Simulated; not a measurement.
Entries from a set of simulations; values are calculated unless marked as measured.

**Ba2DySbO6: unfolded bands**

Symmetry: Fm-3m, No. 225, cubic system. Conventional cell: a = 8.431 Å, b = 8.431 Å, c = 8.431 Å, α = 90.00°, β = 90.00°, γ = 90.00°. Nearest to Dy lie 6 O at 2.23 Å. Nearest to Ba lie 12 O at 2.98 Å. Nearest to Sb lie 6 O at 1.98 Å. O has 1 Sb at 1.98 Å and 1 Dy at 2.23 Å and 4 Ba at 2.98 Å nearest. Farther neighbours and most contacts between anions are not listed.

```
method                                                                                                  : DFT, LDA+U, plane-wave PAW, default files, scalar-relativistic
program                                                                                                 : unnamed code
settings                                                                                                : cutoff 420 eV, 6×6×6 k-mesh, Fermi-Dirac occupations, smearing width 0.02 eV, collinear spin, photon energies (21.2, 40.8, 900, 1486.7, 5414.7) eV, gaussian fwhm 0.2 eV, lorentzian fwhm at zero 0.1 eV, lorentzian slope 0.03 eV per eV, sample temperature 20 K, light unpolarised, analyser angle 54.7 deg from the beam (unpolarised) or the polarisation (linear), emission gaussian fwhm 0.2 eV, DOS k mesh 8×8×8, DOS method tetrahedron, spectral half width 0.2 eV, supercell matrix ([0, 1, 1], [1, 0, 1], [1, 1, 0]), primitive lattice ([4.2155, 0.0, 0.0], [0.0, 4.2155, 0.0], [0.0, 0.0, 4.2155]) Å, paw, starting moments 5 0 0 0 0 0 0 0 0 0 μB
cost                                                                                                    : 1 run, 2.2 min in all on 4 threads of Intel Xeon Platinum 8259CL at 2.50GHz (Skylake/Cascade Lake), shared host (the runs of this entry)
notes                                                                                                   : In doubt: a part-filled 4f shell, where there is one, can sit in one of many states, so energies may not be the lowest and differences between runs may mislead; derivatives with an open 4f shell can jump between states, which bears on forces and vibrations. The run is spin-polarised, with a total moment of 5.00 μB a cell (absolute 5.03). The program’s warnings: given moment on shells, moment headroom below auto and open shell order search. Band theory can’t give the multiplets or the screened and unscreened peaks that open f shells show in photoemission, so the f part is a rough guide. [rest of the remark cut]
least gap of the main run, on its meshes and path                                                       : 3.84 eV
valence top among the solved points                                                                     : 0.00 eV, weight 0.95 at (0.50, 0.50, 0.50) of the small cell's zone
conduction bottom among the solved points                                                               : 3.84 eV, weight 0.61 at (0.00, 0.00, 0.00) of the small cell's zone
weight of the stored levels near the edges (6 eV each way at most) held by levels of under half a state : 14 %, in 7.2 levels a point
strongest listed peak within 13 eV of the zero, at 1486.7 eV                                            : 5.6 eV binding, mostly Dy 4f
strongest listed peak within 13 eV of the zero, at 21.2 eV                                              : 0.8 eV binding, mostly O 2p
Dy 4f centre of the filled part                                                                         : -4.48 eV (9.1 states an atom)
```

In Ba2DySbO6, 41 % of the unfolded weight of the stored levels near the edges (6 eV each way at most) lies in levels of weight 0.8 or more, which follow one band of the small cell, and 14 % in levels under 0.5 (counting the strongest levels, 40 or so a point); close or degenerate levels can share a band's weight without a visible splitting, and the cell has a gap of 3.84 eV. At 21.2 eV the valence spectrum has its highest listed peaks within 8.75 eV at 0.8 eV (O 2p), 1.8 eV (O 2p) and 3.8 eV (O 2p).

[Logs are printed without paths, hosts, clocks, repeated set-up lines and the standing remarks that a program may print on its own settings, such as how far it seeks lower states.]

[Hosts, paths, dates, database ids (printed as entryN), source tags and the programs' standing remarks are cut or masked in the printed files.]

[Maps of the electrostatic potential energy from the program leave out the sawtooth potential of an applied field or a dipole correction, so their vacuum need not be flat; work functions include it.]
